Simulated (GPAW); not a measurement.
# Core-hole calculation of the Br K edge in AgBr (Fm-3m), part 3 of 3

What does one-electron theory with a core hole give for the Br K edge of AgBr (Fm-3m)?

GPAW 26.7.0; X-ray absorption from dipole matrix elements to empty bands, plane-wave PAW PBE.

So far. Step 3 (Spectrum without a core hole, Br atom 2): Main maxima below 30 eV (height): 7.2 eV (2.16), 17.6 eV (1.22), 22.4 eV (1.10) and 27.2 eV (1.50). A K edge sees empty p states on the absorber. Step 5 (Spectrum with FCH, Br atom 2): Main maxima below 30 eV (height): 6.6 eV (1.91), 17.2 eV (1.33) and 26.0 eV (1.57). 

The database entry behind the starting cell differs from later determinations by our own check (about 0.6 % short of the room-temperature cell), so it need not match the best structure at ambient conditions.

### Step 8. Spectrum with FCH, Br atom 2

A test of how far the result depends on this setting.

Changed against the first core-hole run: k-point spacing of the field to 0.6.

Input file xas.py:

```python
import numpy as np
from ase import Atoms
from ase.parallel import parprint, paropen
from gpaw import GPAW, PW, FermiDirac, Mixer, MixerDif, setup_paths
from gpaw.test import gen
setup_paths.insert(0, '.')
gen('Br', name='fch1s', xcname='PBE', corehole=(1, 0, 1), write_xml=True)
from gpaw.mpi import world
world.barrier()

atoms = Atoms('Ag6Br6',
    cell=[[2.87015, 5.7403, 2.87015],
     [5.7403, -2.87015, -2.87015],
     [-2.87015, 5.7403, -2.87015]],
    scaled_positions=[[0, 0, 0],
     [0.5, 0.33333333, 0.16666667],
     [0, 0.66666667, 0.33333333],
     [0, 0.33333333, 0.66666667],
     [0.5, 0.66666667, 0.83333333],
     [0.5, 0, 0.5],
     [0.75, 0, 0.75],
     [0.25, 0.33333333, 0.91666667],
     [0.75, 0.66666667, 0.08333333],
     [0.75, 0.33333333, 0.41666667],
     [0.25, 0.66666667, 0.58333333],
     [0.25, 0, 0.25]],
    pbc=True)
atoms.calc = calc = GPAW(legacy_gpaw=True, mode=PW(430), xc='PBE', setups={6: 'fch1s'},
    kpts={'size': (2, 2, 2), 'gamma': True}, occupations=FermiDirac(0.02),
    charge=0, mixer=Mixer(0.1, 5, 50), maxiter=150,
    convergence={'density': 0.0001}, txt='scf.txt')
energy = atoms.get_potential_energy() + calc.get_reference_energy()
ef = calc.get_fermi_level()
out = dict(energy=energy, fermi=ef, forces=atoms.get_forces().tolist())
parprint(f'all-electron energy {energy:.4f} eV, Fermi level {ef:.4f} eV')
ev = np.array([[calc.get_eigenvalues(k, s) for k in range(len(calc.get_ibz_k_points()))] for s in range(calc.get_number_of_spins())])
out['homo'], out['lumo'], out['counts'] = ev[ev < ef].max(), ev[ev > ef].min(), sorted(set((ev < ef).sum((0, 2)).tolist()))
out['filled'] = (ev[:, 0] < ef).sum(1).tolist()

from ase.units import Ha
from gpaw.xas import dipole_matrix_elements
nb = int(calc.get_number_of_electrons() / 2) + 171
top, nb = nb, nb + 8 + nb // 12
nscf = calc.fixed_density(kpts={'size': (3, 3, 3), 'gamma': True}, nbands=nb,
    convergence={'bands': top, 'eigenstates': 1e-5}, maxiter=60, txt='nscf.txt')
cell = atoms.cell.array
ops = [cell.T @ U.T @ np.linalg.inv(cell.T) for U in nscf.wfs.kd.symmetry.op_scc]
filled = [72]  # bands filled in the ground state, by spin
E = np.arange(-6, 34, 0.1)
fwhm = np.interp(E, [4, 25], [2.52, 3.5])
Y, X, zero, highest = 0, 0, 1e9, 1e9
for spin in range(nscf.get_number_of_spins()):
    wfs = nscf.wfs
    A = dipole_matrix_elements(wfs.setups[6])
    eps = np.zeros((wfs.kd.nibzkpts, nb))
    d = np.zeros((3, A.shape[1], wfs.kd.nibzkpts, nb), complex)
    for kpt in wfs.kpt_u:
        if kpt.s == spin and 6 in kpt.P_ani:
            eps[kpt.k] = kpt.eps_n * Ha
            d[:, :, kpt.k] = (kpt.weight * wfs.nspins / 2) ** 0.5 * np.inner(A, kpt.P_ani[6])
    world.sum(eps)
    world.sum(d)
    T = np.einsum('amkn,bmkn->abkn', d, d.conj()).real
    T = sum(np.einsum('ai,ijkn,bj->abkn', R, T, R) for R in ops) / len(ops)
    empty = np.ones_like(eps, bool) & (np.arange(nb) >= filled[spin])
    zero, highest = min(zero, eps[empty].min()), min(highest, eps[:, top - 1].min())
    lines = [(eps, T, empty)] if spin == 0 else lines + [(eps, T, empty)]
for eps, T, empty in lines:
    f = np.einsum('aakn->akn', T).reshape(3, -1)
    x = eps.ravel() - zero
    w = np.interp(x, E, fwhm) / 2.35482
    g = np.exp(-0.5 * ((E[:, None] - x) / w) ** 2) / (w * (2 * np.pi) ** 0.5)
    Y = Y + (f * empty.ravel()) @ g.T
    X = X + (f * ~empty.ravel()) @ g.T
out.update(E=E.round(2).tolist(), xas=Y.tolist(), xes=X.tolist(), zero=zero, valid=highest - zero, nk=len(eps), nb=nb)
for i in range(0, len(E), 10):
    parprint(f'{E[i]:7.2f}', *(f'{v:10.3e}' for v in Y[:, i]))
import json
with paropen('out.json', 'w') as f:
    json.dump(out, f)
```

The run is started by

```sh
OMP_NUM_THREADS=1 mpirun -n 4 gpaw python xas.py
```

Numbers of over 12 decimals in the logs are rounded to 6 here.

The log of the run:

```text
Input parameters:
  convergence: {density: 0.0001}
  kpts: {gamma: True,
         size: (2, 2, 2)}
  maxiter: 150
  mixer: {backend: pulay,
          beta: 0.1,
          method: separate,
          nmaxold: 5,
          weight: 50}
  mode: {ecut: 430.0,
         name: pw}
  occupations: {fixmagmom: False,
                name: fermi-dirac,
                width: 0.02}
  setups: {6: fch1s}
  xc: PBE

Initialize ...

[...]
*p    :     0.280072
*d    :     0.000000
--------------------------------

Diagonalizing with gridspacing h=0.050

state   all-electron     PAW
-------------------------------
4s:      -1.228666    -1.229545
4p:      -0.719928    -0.720459
*d:                   -0.136711
*f:                   -0.017087
-------------------------------
all-electron energy -1279523.3176 eV, Fermi level 4.4650 eV
[...]
32.00  6.294e-08  6.185e-08  6.294e-08
  33.00  6.680e-08  6.412e-08  6.680e-08
[key lines of the parts left out:]
Converged after 14 iterations.
Dipole moment: (0.005674, 0.828933, 0.005674) |e|*Ang
Free energy:    -45.115028
Fermi level: 4.46497
```

Wall time 2.4 min (4 MPI ranks of Arm Neoverse V2, shared host); peak memory 0.38 GiB; 9.5 min of CPU time.

```
E (eV)  first run  this run
  -2.0       0.00      0.00
  -1.0       0.01      0.01
   0.0       0.06      0.06
   1.0       0.28      0.28
   2.0       0.73      0.73
   3.0       1.16      1.16
   4.0       1.24      1.24
   5.0       1.36      1.36
   6.0       1.76      1.76
   7.0       1.88      1.88
   8.0       1.36      1.36
   9.0       0.81      0.81
  10.0       0.59      0.59
  11.0       0.49      0.49
  12.0       0.43      0.43
  13.0       0.48      0.48
  14.0       0.69      0.69
  15.0       0.99      0.99
  16.0       1.23      1.23
  17.0       1.32      1.32
  18.0       1.30      1.30
  19.0       1.21      1.22
  20.0       1.15      1.16
  21.0       1.14      1.14
  22.0       1.15      1.15
  23.0       1.21      1.21
  24.0       1.33      1.33
  25.0       1.48      1.49
  26.0       1.57      1.57
  27.0       1.50      1.50
  28.0       1.32      1.32
  29.0       1.18      1.18
  30.0       1.09      1.09
  31.0       1.02      1.02
  32.0       1.01      1.01
```

The scaled spectrum changes by 0 % r.m.s. The highest intensity below 24 eV stays at 6.6 eV.

The photon energy of the zero moves by -0.01 eV.

### Step 9. What the core hole does

Both curves are counted from their own zero, so only the shift of weight within the empty states shows.

```
E (eV)  no hole   FCH
  -2.0     0.00  0.00
  -1.0     0.01  0.01
   0.0     0.07  0.06
   1.0     0.29  0.28
   2.0     0.73  0.73
   3.0     1.12  1.16
   4.0     1.17  1.24
   5.0     1.24  1.36
   6.0     1.71  1.76
   7.0     2.15  1.88
   8.0     1.85  1.36
   9.0     1.16  0.81
  10.0     0.76  0.59
  11.0     0.58  0.49
  12.0     0.47  0.43
  13.0     0.46  0.48
  14.0     0.57  0.69
  15.0     0.76  0.99
  16.0     0.98  1.23
  17.0     1.17  1.32
  18.0     1.20  1.30
  19.0     1.03  1.21
  20.0     0.91  1.15
  21.0     0.99  1.14
  22.0     1.09  1.15
  23.0     1.09  1.21
  24.0     1.05  1.33
  25.0     1.13  1.48
  26.0     1.34  1.57
  27.0     1.50  1.50
  28.0     1.42  1.32
  29.0     1.21  1.18
  30.0     1.01  1.09
  31.0     0.88  1.02
  32.0     0.88  1.01
```

With each curve scaled to its own mean, the area from −2 to 6 eV with the hole is 5.7 against 5.4, and the centre of weight from −1 to 20 eV moves by +0.4 eV (first and strongest maxima below 20 eV: 7.2 eV (2.16) and 17.6 eV (1.22) without the hole, 6.6 eV (1.91) and 17.2 eV (1.33) with it); the shape changes all the same, by 17 % r.m.s.

### Step 10. Summary of results

```
absorber and edge             : Br K, atom 2 of the ground-state input (counted from 1)
surroundings                  : 6 Ag at 2.87 Å (octahedral, site symmetry m-3m)
highest intensity below 24 eV : 6.6 eV above the zero, height 1.91
```

In words: The Br K edge of atom 2, with 6 Ag at 2.87 Å (octahedral, site symmetry m-3m), has its highest intensity of the first 24 eV at 6.6 eV above the zero, 1.9 times the mean level of the first 20 eV (Gaussian full width 2.52 eV up to 4 eV, rising linearly to 3.5 eV at 25 eV). With each curve scaled to its own mean, the area from −2 to 6 eV with the hole is 5.7 against 5.4, and the centre of weight from −1 to 20 eV moves by +0.4 eV (first and strongest maxima below 20 eV: 7.2 eV (2.16) and 17.6 eV (1.22) without the hole, 6.6 eV (1.91) and 17.2 eV (1.33) with it); the shape changes all the same, by 17 % r.m.s. Changing the k-point spacing of the field to 0.6 alters the shape by 0 % r.m.s., so this setting is converged. The script folds with a Gaussian, whereas the core hole's own line is a Lorentzian, so the onset is too steep and the first peak too high. The mesh is coarse (0.36 Å⁻¹ between points), so small maxima may be mesh ripples. Lifetime broadening is put in by hand, and intensities beyond about 20 eV depend on it and on the partial waves. The structure is a published determination, not relaxed.

[Banner, clock and machine lines of the logs are left out without a mark of their own.]

[Logs are printed without paths, hosts, clocks, repeated set-up lines and the standing remarks that a program may print on its own settings, such as how far it seeks lower states.]

[Hosts, paths, dates, database ids (printed as entryN), source tags and the programs' standing remarks are cut or masked in the printed files.]

[Lists of maxima count a maximum above −3 eV only where it reaches 4 % of the highest in the window and stands out from its surroundings by 2 % of it (1.5 % where it reaches 55 %); shoulders and weaker maxima are passed over, and of the rest the first, up to two pre-edge ones and the few strongest are named.]
